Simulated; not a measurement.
**The vacancy V_F in YOF (R-3m) at charge 0**

One charge state (0) of a vacancy in YOF (R-3m), run in a cell of 108 host atoms with 1 F taken out.

Program: an electronic-structure code. Level of theory: plane-wave PAW DFT, PBEsol, PBE0 form with 0.288 exact exchange and HSE06 form with 0.3 exact exchange; relaxation and single points of a defect supercell. Results are calculated unless marked as measured.

## Step 1: Starting point

The cell holds 107 atoms: 36 Y, 36 O and 35 F. Its edges and angles: a = 11.374 Å, b = 11.374 Å, c = 13.358 Å, α = 73.5°, β = 73.5°, γ = 60.0°. It derives from YOF (space group R-3m). Nearest the centre at fractional (0.623, 0.290, 0.695): Y90 at 2.43 Å, Y78 at 2.43 Å, Y54 at 2.43 Å, Y44 at 2.44 Å, F95 at 2.59 Å, F83 at 2.59 Å, F59 at 2.59 Å, O81 at 2.72 Å.

Known beforehand: the electronic dielectric constant, (3.56, 3.56, 3.30), and the static one, (13.89, 13.89, 13.36), computed on the host (DFPT, PBEsol).

The cell's shortest repeat is 11.4 Å.

The run is spin-polarised, with the moment locked to 1 μB.

## Step 2: Geometry, PBEsol

Each atom starts 0.08 Å or so off its site in a random direction: a symmetric start keeps its symmetry, and would miss off-centre moves and Jahn–Teller distortions. Forces are taken at the zone centre alone. The electron count is odd, so at least one spin is unpaired; this run locks the moment at 1 μB.

q0_M1.relax/input.yaml reads:

```yaml
crystal:
  lattice:
    - [-1.89562116, 3.28331216, 0.0]
    - [-3.79124232, 0.0, 0.0]
    - [-1.89562116, 1.09443739, 6.3103956]
  atoms:
    - { symbol: "Y", position: [0.258899, 0.258899, 0.223303] }
    - { symbol: "Y", position: [0.741101, 0.741101, 0.776697] }
    - { symbol: O, position: [0.378381, 0.378381, 0.864857] }
    - { symbol: O, position: [0.621619, 0.621619, 0.135143] }
    - { symbol: F, position: [0.869838, 0.869838, 0.390486] }
    - { symbol: F, position: [0.130162, 0.130162, 0.609514] }
  supercell: [3, 3, 2]
  defects: [{ vacancy: 46 }]
basis:
  ecutwfc: 420
  xc_grid: 2
hamiltonian:
  xc: pbesol
kpoints:
  mp_grid: { grid: [1, 1, 1] }
magnetization:
  spin_polarized: true
  initial_magnetization: 1
  spin_locking: { lock_magnetization: hard }
scf:
  occupations: { method: fixed }
  max_iter: 80
output:
  forces: true
  charged_corrections:
    epsilon: [3.56, 3.56, 3.3]
    static_epsilon: [13.89, 13.89, 13.36]
    defect_position: [0.623159, 0.289826, 0.695783]
relax:
  f_tol: 0.02
  max_steps: 60
  random_displacement: { amplitude: 0.08, seed: 1380 }
checkpoint:
  write: "../q0_M1.relax.run"
  compress: false
  write_wavefunctions: true
  write_every: 100000
```

Command:

```
> dft run input.yaml --threads 32 --pin off --max-ram 131891MiB --backend cuda --events-out ev --progress --plain --runs-dir out
```

Numbers of over 12 decimals in the logs are rounded to 6 here.

What it wrote:

```text
[... repeated set-up lines and file paths are left out, and long positions are rounded to six places ...]
Engine: dft, aarch64-unknown-linux-gnu
Pseudopotentials: kind: paw
Pseudopotential: Y, paw, valence charge 11, recommended cutoff 420 eV (normal), Y.paw
Pseudopotential: O, paw, valence charge 6, recommended cutoff 420 eV (normal), O.paw
Pseudopotential: F, paw, valence charge 7, recommended cutoff 420 eV (normal), F.paw
Functional definition: PBEsol
  exchange = pbesol_x
  correlation = pbesol_c
device memory: the entry about to start is reckoned to put 7.0 GiB on a device that reports 182.5 GiB free
GPU FFT provider: cuFFT
GPU libraries: cuBLAS 13.8.1, cuFFT 12.4.0, cuSOLVER 12.3.2
GPU matrix products: emulated (plane waves: as basis.precision tells), large ones in fixed point in workspaces of 1.00 GiB
Crystal: 107 atoms, lattice volume = 1413.913 Å³
Basis set: ecut = 420 eV, 27563 PW (Γ), exchange–correlation on 160×160×180 points (8 copies of the dense FFT grid, shifted against one another)
Bands: 536, of which v1, the nominal top of the filled ones, is band 429 counted from 1 (428 counted from 0)
Symmetry: 1 space group operations
k-points: 1
Non-local potential: Y, projectors of the file, l = 0: 3, l = 1: 2, l = 2: 2, l = 3: 1
Non-local potential: O, projectors of the file, l = 0: 2, l = 1: 2, l = 2: 1
Non-local potential: F, projectors of the file, l = 0: 2, l = 1: 2, l = 2: 1
PAW form: soft (Blöchl's): semilocal exchange-correlation on the pseudo side does not see the compensation charge
PAW frozen core: Y, regenerated for the run's functional, and the local potential with it (the file was generated under x = pbe(κ = 0.804, μ = 0.219515), c = pbe(β = 0.066725))
PAW frozen core: O, regenerated for the run's functional, and the local potential with it (the file was generated under x = pbe(κ = 0.804, μ = 0.219515), c = pbe(β = 0.066725))
PAW frozen core: F, regenerated for the run's functional, and the local potential with it (the file was generated under x = pbe(κ = 0.804, μ = 0.219515), c = pbe(β = 0.066725))
PAW one-centre angular grid: Y, 590 points (default); XC on 64 Gauss nodes
PAW one-centre angular grid: O, 110 points (default); XC on 64 Gauss nodes
PAW one-centre angular grid: F, 110 points (default); XC on 64 Gauss nodes
Initial density: superposition of atomic densities (chi_scale 0.1, normalization cell, long waves kept (reshape's long-wave potential 0.63 eV rms))
Starting moments: Σ|m| = 1 μB on 107 of 107 sites
Initial wavefunctions: pseudopotential atomic-orbital guess
GPU buffer pool allocated for 576000 grid points (all kernels)
GPU transforms: local potential and band sums: pruned to the plane-wave sphere, on 75×75×90
Functional: x = pbesol(κ = 0.804, μ = 0.123457), c = pbesol(β = 0.046)
SCF iter   1: F=—  HF=-185262.181332 eV  |Δ(HF+E_count)|=         —  Δρ=1.30e-1 (↑1.30e-1 ↓1.30e-1)  dr2=1.48e3  dr2_m=6.00e-2  M=1.000 μB ∫|m|=1.053 μB  Hψ=3082
preconditioner: auto → Resta (q_TF=auto, 2.510 Å⁻¹)  ε∞=4.1  [insulator: Δε(μ)=0.036 eV  Ē_g=15.648 eV  n_scr=372 (ndim 8)  ℏωp=27.7 eV  f_vac=0.000  ε∞_Penn≈4.1]
spin=Collinear: Resta preconditioning applied to the charge; magnetization (m = ρ↑ − ρ↓) channel mixes plain (no charge-response kernel on spin).
SCF iter   2: F=—  HF=-185085.424077 eV  |Δ(HF+E_count)|=    1.77e2  Δρ=3.28e-2 (↑3.20e-2 ↓3.28e-2)  dr2=9.55e1  dr2_m=5.93e-2  M=1.000 μB ∫|m|=1.055 μB  Hψ=2377
SCF iter   3: F=—  HF=-185068.927867 eV  |Δ(HF+E_count)|=    1.65e1  Δρ=2.00e-2 (↑1.96e-2 ↓2.00e-2)  dr2=4.44e1  dr2_m=3.51e-2  M=1.000 μB ∫|m|=1.051 μB  Hψ=1942
SCF iter   4: F=—  HF=-185055.427111 eV  |Δ(HF+E_count)|=    1.35e1  Δρ=6.58e-3 (↑6.58e-3 ↓6.57e-3)  dr2=5.35e0  dr2_m=1.94e-3  M=1.000 μB ∫|m|=1.035 μB  Hψ=1901
SCF iter   5: F=—  HF=-185054.196483 eV  |Δ(HF+E_count)|=    1.23e0  Δρ=3.36e-3 (↑3.32e-3 ↓3.36e-3)  dr2=6.72e-1  dr2_m=7.44e-4  M=1.000 μB ∫|m|=1.032 μB  Hψ=1584
SCF iter   6: F=—  HF=-185054.205363 eV  |Δ(HF+E_count)|=   8.88e-3  Δρ=1.23e-3 (↑1.23e-3 ↓1.22e-3)  dr2=8.54e-2  dr2_m=1.32e-4  M=1.000 μB ∫|m|=1.031 μB  Hψ=1599
SCF iter   7: F=—  HF=-185054.224175 eV  |Δ(HF+E_count)|=   1.88e-2  Δρ=6.33e-4 (↑6.33e-4 ↓6.31e-4)  dr2=1.62e-2  dr2_m=9.44e-6  M=1.000 μB ∫|m|=1.029 μB  Hψ=1889
SCF iter   8: F=—  HF=-185054.229168 eV  |Δ(HF+E_count)|=   4.99e-3  Δρ=1.81e-4 (↑1.78e-4 ↓1.81e-4)  dr2=1.92e-3  dr2_m=1.61e-6  M=1.000 μB ∫|m|=1.028 μB  Hψ=1605
SCF iter   9: F=—  HF=-185054.230009 eV  |Δ(HF+E_count)|=   8.41e-4  Δρ=9.64e-5 (↑9.64e-5 ↓9.52e-5)  dr2=5.11e-4  dr2_m=1.73e-7  M=1.000 μB ∫|m|=1.029 μB  Hψ=1572
SCF iter  10: F=—  HF=-185054.230160 eV  |Δ(HF+E_count)|=   1.51e-4  Δρ=3.57e-5 (↑3.56e-5 ↓3.57e-5)  dr2=6.13e-5  dr2_m=6.87e-8  M=1.000 μB ∫|m|=1.029 μB  Hψ=1585
SCF iter  11: F=—  HF=-185054.230194 eV  |Δ(HF+E_count)|=   3.36e-5  Δρ=1.38e-5 (↑1.37e-5 ↓1.38e-5)  dr2=1.06e-5  dr2_m=6.63e-9  M=1.000 μB ∫|m|=1.029 μB  Hψ=2897
SCF iter  12: F=-185054.230199 eV  HF=-185054.230202 eV  |Δ(HF+E_count)|=   7.98e-6  Δρ=9.90e-6 (↑9.90e-6 ↓9.88e-6)  dr2=4.58e-6  dr2_m=1.09e-9  M=1.000 μB ∫|m|=1.029 μB  Hψ=2432
SCF 1 converged in 12 iterations: F = -185054.230199 eV  dr2 = 4.58e-6
  greatest PAW one-centre occupation: 0.993 electrons in one spin orbital (limit 2), on the Y atom at site 95 (counted from 0), in its partial waves of l = 0
relax step   1: F+E_penalty+E_count = -185054.23019910 eV  Δ(F+E_penalty+E_count) = +0.000e0 eV  max|allowed force component| = 1.855e0 eV/Å  Δτ_max = 0.0000 Å  (12 SCF iters, dr2 threshold 1.00e-5 eV, accepted)
[... the SCF cycles and remarks between the steps are left out from here to the last step ...]
relax step   2: F+E_penalty+E_count = -185056.00129078 eV  Δ(F+E_penalty+E_count) = -1.771e0 eV  max|allowed force component| = 1.397e0 eV/Å  Δτ_max = 0.1931 Å  (7 SCF iters, dr2 threshold 1.00e-4 eV, accepted)
relax step   3: F+E_penalty+E_count = -185057.77275905 eV  Δ(F+E_penalty+E_count) = -1.771e0 eV  max|allowed force component| = 2.945e-1 eV/Å  Δτ_max = 0.1221 Å  (6 SCF iters, dr2 threshold 1.00e-4 eV, accepted)
relax step   4: F+E_penalty+E_count = -185057.79347228 eV  Δ(F+E_penalty+E_count) = -2.071e-2 eV  max|allowed force component| = 4.566e-2 eV/Å  Δτ_max = 0.0352 Å  (6 SCF iters, dr2 threshold 5.42e-6 eV, accepted)
SCF iter   1: F=—  HF=-185057.795205 eV  |Δ(HF+E_count)|=         —  Δρ=2.04e-4 (↑2.04e-4 ↓1.99e-4)  dr2=1.50e-3  dr2_m=6.18e-6  M=1.000 μB ∫|m|=1.035 μB  Hψ=2069
SCF iter   2: F=—  HF=-185057.794932 eV  |Δ(HF+E_count)|=   2.73e-4  Δρ=1.38e-4 (↑1.38e-4 ↓1.35e-4)  dr2=6.73e-4  dr2_m=3.30e-6  M=1.000 μB ∫|m|=1.035 μB  Hψ=1144
SCF iter   3: F=—  HF=-185057.794732 eV  |Δ(HF+E_count)|=   2.00e-4  Δρ=3.16e-5 (↑3.16e-5 ↓3.11e-5)  dr2=4.18e-5  dr2_m=1.40e-7  M=1.000 μB ∫|m|=1.035 μB  Hψ=1625
SCF iter   4: F=—  HF=-185057.795872 eV  |Δ(HF+E_count)|=   1.14e-3  Δρ=1.13e-5 (↑1.13e-5 ↓1.12e-5)  dr2=5.16e-6  dr2_m=2.68e-8  M=1.000 μB ∫|m|=1.035 μB  Hψ=1365
SCF iter   5: F=—  HF=-185057.795872 eV  |Δ(HF+E_count)|=   1.75e-7  Δρ=3.23e-6 (↑3.19e-6 ↓3.23e-6)  dr2=5.24e-7  dr2_m=1.13e-9  M=1.000 μB ∫|m|=1.035 μB  Hψ=1539
SCF iter   6: F=—  HF=-185057.795872 eV  |Δ(HF+E_count)|=   3.63e-8  Δρ=1.73e-6 (↑1.72e-6 ↓1.73e-6)  dr2=1.24e-7  dr2_m=7.01e-10  M=1.000 μB ∫|m|=1.035 μB  Hψ=2731
SCF iter   7: F=-185057.795872 eV  HF=-185057.795872 eV  |Δ(HF+E_count)|=   9.08e-9  Δρ=4.47e-7 (↑4.18e-7 ↓4.47e-7)  dr2=9.05e-9  dr2_m=2.14e-10  M=1.000 μB ∫|m|=1.035 μB  Hψ=2365
SCF 5 converged in 7 iterations: F = -185057.795872 eV  dr2 = 9.05e-9
relax step   5: F+E_penalty+E_count = -185057.79587220 eV  Δ(F+E_penalty+E_count) = -2.400e-3 eV  max|allowed force component| = 1.651e-2 eV/Å  Δτ_max = 0.0045 Å  (7 SCF iters, accepted)
NSCF: frozen V_eff on 1 k-points
the band table was solved once a step of the walk had ended and its energy, with any forces and stress, was formed, with the checks that follow a solve (5358 applications of the Hamiltonian). They found nothing against the state; [...]
SCF converged after 7 iterations
Stability checked in part: among states of this total moment the steps that led to this state did not find it unstable. No probe was made; neither looks for a lower state of another moment (fixed_total_moment; see scf.lower_state_search)
Magnetization: 1.0000 μB (429.0000 up, 428.0000 down)
Absolute magnetization: 1.0363 μB (∫|ρ↑−ρ↓|, with the PAW one-centre terms)
Spin contamination: 0.0015 ħ² per cell (⟨S²⟩ above its minimum at these occupations)
Per-site moments (μB) at R_I (Å): [(1.926458114384744e-5, 0.930296), (0.000325244, 0.928427), (0.000172206, 0.931078), [... 6 left out ...]
Free energy (F): -185057.795872 eV
Harris-Foulkes:  -185057.795872 eV  (|F-HF|=8.00e-9)
Internal energy: -185057.795872 eV  (E = F + TS)
E sigma→0 (E₀):  -185057.795872 eV
Fermi energy:    11.697199 (↑ 11.697199, ↓ 8.052905) eV
--- Per-component energies (eV) ---
  E_band       = -3818.935477
  E_kinetic    = 24575.472324
  E_local      = -49174.942650  (includes V_loc(G=0)·N_el)
  E_nonlocal   = 6155.264889
  E_hartree    = 17170.628706
  E_xc         = -11641.804987
  E_vxc        = -14162.831885  (∫ρ·V_xc dr)
  E_paw        = -112105.298253  (= ΣΔE_a)
  E_vpaw       = -5553.317382  (= ΣTr[D̂ρ^β])
  E_aug_tail   = 0.159989  (compensation charges beyond the density's cutoff)
  E_ewald      = -60045.387568
  E_core_change = 8.111677  (= ΣΔE_core)
  E_smearing   = -0.000000  (= −TS)
  E_closure    = 0.000000  (closes the sum)
  Σ components = -185057.795872   (vs F -185057.795872, Δ=0.00e0)
--- Forces (eV/Å), atoms counted from 1 ---
  atom   1  Y     -0.00093272    -0.00064397    -0.00300208
  atom   2  Y      0.00050011     0.00005250    -0.00136397
  [... 4 atoms left out ...]
  [... 101 more lines of this table ...]
  max |Σ_I F_I| component: 1.84e-5 eV/Å
--- Band table (eV) ---
  k-point 0 ↑: bands = ["-31.4888", "-31.4685", "-31.4583", "-31.4496", "-31.4491", "-31.4471", "-31.4465", "-31.4414", "-31.4404", [... rest cut ...]
  k-point 0 ↓: bands = ["-31.4883", "-31.4672", "-31.4580", "-31.4493", "-31.4488", "-31.4466", "-31.4460", "-31.4407", "-31.4395", [... rest cut ...]
--- Relaxed structure (5 steps of the walk, 5 accepted, 0 SCFs on fresh bases) ---
  F+E_penalty+E_count = -185057.79587220 eV   max|allowed force component| = 1.651e-2 eV/Å
  atoms:
    - { symbol: Y, position: [0.085594, 0.086847, 0.111811] }
    - { symbol: Y, position: [0.246304, 0.247208, 0.388909] }
    [... 4 atoms left out ...]
  [... 101 more lines of this table ...]
```

The job ended after 6.3 s (1 × NVIDIA GB200 with 32 threads of Arm Neoverse V2, shared host; peak memory 2 GiB).

Relaxation path:

| step | energy less that of the first step (eV) | largest force component (eV/Å) |
| --- | --- | --- |
| 1 | 0.0000 | 1.8547 |
| 2 | -1.7711 | 1.3968 |
| 3 | -3.5426 | 0.2945 |
| 4 | -3.5633 | 0.0457 |
| 5 | -3.5657 | 0.0165 |

The atoms that moved most (Å, from the sites as typed, ahead of the random displacement, the mean shift of all atoms taken out):

| atom | dx | dy | dz | length |
| --- | --- | --- | --- | --- |
| F95 | 0.057 | -0.033 | -0.026 | 0.071 |
| F83 | -0.056 | -0.033 | -0.026 | 0.070 |
| F59 | 0.000 | 0.065 | -0.026 | 0.070 |
| Y44 | 0.000 | 0.000 | 0.034 | 0.034 |
| O92 | 0.014 | -0.008 | -0.012 | 0.020 |
| O104 | -0.013 | -0.008 | -0.012 | 0.020 |
| O21 | 0.000 | 0.015 | -0.012 | 0.019 |
| O87 | 0.000 | 0.000 | -0.018 | 0.018 |

The largest force component ends at 0.0165 eV/Å, within the tolerance of 0.02 eV/Å. The energy fell by 3.57 eV, counted from the randomly displaced start.

The atoms nearest to the centre after the run:

| atom | distance (Å) |
| --- | --- |
| Y78 | 2.431 |
| Y90 | 2.433 |
| Y54 | 2.439 |
| Y44 | 2.473 |
| F83 | 2.517 |
| F95 | 2.519 |
| F59 | 2.526 |
| O81 | 2.699 |
| O46 | 2.704 |
| O57 | 2.707 |

## Step 3: Levels and charges at this geometry

The relaxed structure is kept and the sampling changed to a 2×2×2 shifted mesh. This run also reports how far each state near the gap is spread, and the spin density at the nuclei.

The sampling is now a 2×2×2 shifted mesh.

q0_M1.semi/input.yaml reads:

```yaml
crystal:
  checkpoint: "../q0_M1.relax.run"
  host: checkpoint
basis:
  ecutwfc: 420
  xc_grid: 2
hamiltonian:
  xc: pbesol
kpoints:
  mp_grid: { grid: [2, 2, 2], shift: [0.5, 0.5, 0.5] }
magnetization:
  spin_polarized: true
  initial_magnetization: 1
  spin_locking: { lock_magnetization: hard }
scf:
  occupations: { method: fixed }
  max_iter: 80
output:
  forces: true
  charged_corrections:
    epsilon: [3.56, 3.56, 3.3]
    static_epsilon: [13.89, 13.89, 13.36]
    defect_position: [0.623159, 0.289826, 0.695783]
  eigenvalues: true
  eigenstates: { localisation: true }
  efg: {}
checkpoint:
  read: "../q0_M1.relax.run"
  write: "../q0_M1.semi.run"
  compress: false
  write_wavefunctions: false
  write_every: 100000
```

What it wrote:

```text
[...]
crystal.checkpoint: the structure is that of <dir>, a `relax` run, at its step 5: its result, under pbesol at a charge of 0 e; 107 atoms read, 0 with a starting moment; crystal.structure_sha256 for this input is
Y: output.efg is read without spin–orbit coupling, which moves field gradients at and beside such atoms by some per cent and up to a factor of two; PAW files take it under magnetization.noncollinear and magnetization.spin_orbit
[...]
GPU FFT provider: cuFFT
GPU libraries: cuBLAS 13.8.1, cuFFT 12.4.0, cuSOLVER 12.3.2
[...]
Crystal: 107 atoms, lattice volume = 1413.913 Å³
Basis set: ecut = 420 eV, 27563 PW (Γ), exchange–correlation on 160×160×180 points (8 copies of the dense FFT grid, shifted against one another)
Bands: 536, of which v1, the nominal top of the filled ones, is band 429 counted from 1 (428 counted from 0)
Symmetry: 1 space group operations
[...]
k-points: 4 of 8 (time reversal used)
[...]
Stability of the state it starts from, as read at its close in the collinear treatment: not read negative (Ritz values of 1 − χ₀K, real part plus size of imaginary part, from 1.1 to 1.4, by its mixing steps under no symmetry); [...]
Starting moments: Σ|m| = 1 μB on 107 of 107 sites; this step starts from the density that it was given
[...]
GPU buffer pool allocated for 576000 grid points (all kernels)
[...]
iter 1 solved again at ethr=4.24e-7 eV; its pass at ethr=3.10e-3 eV (dr2=3.64e-3 eV) is discarded
[...]
SCF iter   7: F=-185057.748068 eV  HF=-185057.748068 eV  |Δ(HF+E_count)|=   1.06e-7  Δρ=8.83e-7 (↑8.75e-7 ↓8.83e-7)  dr2=5.38e-8  dr2_m=7.42e-10  M=1.000 μB ∫|m|=1.025 μB  Hψ=23399
SCF 1 converged in 7 iterations: F = -185057.748068 eV  dr2 = 5.38e-8
[...]
SCF converged after 7 iterations
[...]
Magnetization: 1.0000 μB (429.0000 up, 428.0000 down)
Absolute magnetization: 1.0261 μB (∫|ρ↑−ρ↓|, with the PAW one-centre terms)
[...]
Per-site moments (μB) at R_I (Å): [(1.4967216532026678e-5, 0.930296), (0.000201497, 0.928427), (0.000376744, 0.931078), [... 6 left out ...]
Free energy (F): -185057.748068 eV
[...]
Internal energy: -185057.748068 eV  (E = F + TS)
E sigma→0 (E₀):  -185057.748068 eV
Fermi energy:    11.806696 (↑ 11.806696, ↓ 8.003129) eV
[...]
--- Forces (eV/Å), atoms counted from 1 ---
  atom   1  Y     -0.00205708    -0.00167444     0.00390343
  atom   2  Y      0.00236660     0.00106138    -0.01685231
  [... 4 atoms left out ...]
  [... 101 more lines of this table ...]
  max |Σ_I F_I| component: 3.30e-5 eV/Å
--- PAW observables at the nuclei: V_zz in 10²¹ V/m², potentials from the cell's mean, atoms counted from 1 ---
  [...]
--- Band table (eV; the first three rows and the last of 8) ---
[...]
```

Wall time 9.3 s (1 × NVIDIA GB200 with 32 threads); peak memory 3.4 GiB; 2.5 min of CPU time.

The column dr2 measures how far the density is from self-consistency, as an energy; F and HF (Harris–Foulkes) agree once it is small.

Under PBEsol at a 2×2×2 shifted mesh the largest force component on this structure is 0.11 eV/Å, so it isn't at rest in these settings.

From eigenstates.tsv, first k-point; energies on the run's zero. The participation number counts the atoms that a state is spread over, of 107; bands count from 0.

| spin | band | energy (eV) | occupation | participation | largest share on | share |
| --- | --- | --- | --- | --- | --- | --- |
| down | 422 | 7.792 | 1.00 | 46.7 | O45 | 0.04 |
| down | 423 | 7.852 | 1.00 | 46.3 | O50 | 0.03 |
| down | 424 | 7.989 | 1.00 | 44.0 | O93 | 0.03 |
| down | 425 | 7.990 | 1.00 | 40.2 | O75 | 0.03 |
| down | 426 | 7.999 | 1.00 | 44.2 | O93 | 0.03 |
| down | 427 | 8.001 | 1.00 | 40.5 | O39 | 0.03 |
| down | 428 | 12.878 | 0.00 | 22.2 | Y54 | 0.10 |
| down | 429 | 13.080 | 0.00 | 69.1 | Y91 | 0.02 |
| down | 430 | 13.083 | 0.00 | 44.5 | Y91 | 0.03 |
| down | 431 | 13.090 | 0.00 | 68.9 | Y43 | 0.02 |
| down | 432 | 13.184 | 0.00 | 45.5 | Y90 | 0.04 |
| up | 423 | 7.848 | 1.00 | 46.0 | O51 | 0.03 |
| up | 424 | 7.983 | 1.00 | 31.1 | O93 | 0.05 |
| up | 425 | 7.989 | 1.00 | 44.1 | O51 | 0.03 |
| up | 426 | 7.996 | 1.00 | 31.3 | O16 | 0.04 |
| up | 427 | 7.998 | 1.00 | 44.3 | O45 | 0.03 |
| up | 428 | 11.772 | 1.00 | 11.8 | Y54 | 0.13 |
| up | 429 | 13.053 | 0.00 | 48.0 | Y54 | 0.04 |
| up | 430 | 13.077 | 0.00 | 86.7 | Y91 | 0.01 |
| up | 431 | 13.083 | 0.00 | 47.3 | Y13 | 0.03 |
| up | 432 | 13.086 | 0.00 | 86.4 | Y38 | 0.02 |
| up | 433 | 13.556 | 0.00 | 49.1 | Y54 | 0.04 |

Under PBEsol at the first k-point of a 2×2×2 shifted mesh, the highest filled state is spin up, spread over 12 of 107 atoms, and the lowest empty one, 1.11 eV above it, is spin down, spread over 22 of 107 atoms.

The largest moments in the atoms' spheres: Y54 0.03, Y78 0.03, Y90 0.03, Y44 0.02, O46 0.01, O57 0.01 μB.

Isotropic hyperfine couplings from the contact spin densities (Fermi contact term with core polarisation, no dipolar part), the largest:

| atom | isotope | distance from the centre (Å) | contact spin density (e/Å³) | A (MHz) |
| --- | --- | --- | --- | --- |
| F95 | 19F | 2.52 | 0.302 | 188.4 |
| F83 | 19F | 2.52 | 0.302 | 188.4 |
| F59 | 19F | 2.53 | 0.302 | 188.2 |
| Y54 | 89Y | 2.44 | 1.03 | -33.6 |
| Y90 | 89Y | 2.43 | 1.03 | -33.5 |
| Y78 | 89Y | 2.43 | 1.03 | -33.5 |
| Y44 | 89Y | 2.47 | 0.997 | -32.5 |
| O46 | 17O | 2.70 | 0.169 | -15.2 |
| O57 | 17O | 2.71 | 0.169 | -15.2 |
| O81 | 17O | 2.70 | 0.169 | -15.2 |

(Part 1 of 2 ends here.)

[Logs are printed without paths, hosts, clocks, repeated set-up lines and the standing remarks that a program may print on its own settings, such as how far it seeks lower states.]

[Hosts, paths, dates, database ids (printed as entryN), source tags and the programs' standing remarks are cut or masked in the printed files.]

[A defect's name tells the site on which it was built; relaxed atoms can leave that site.]

[For some hosts the program warned that the k-mesh of the response run may be too coarse for force constants and the static dielectric constant; such warnings are not shown here.]
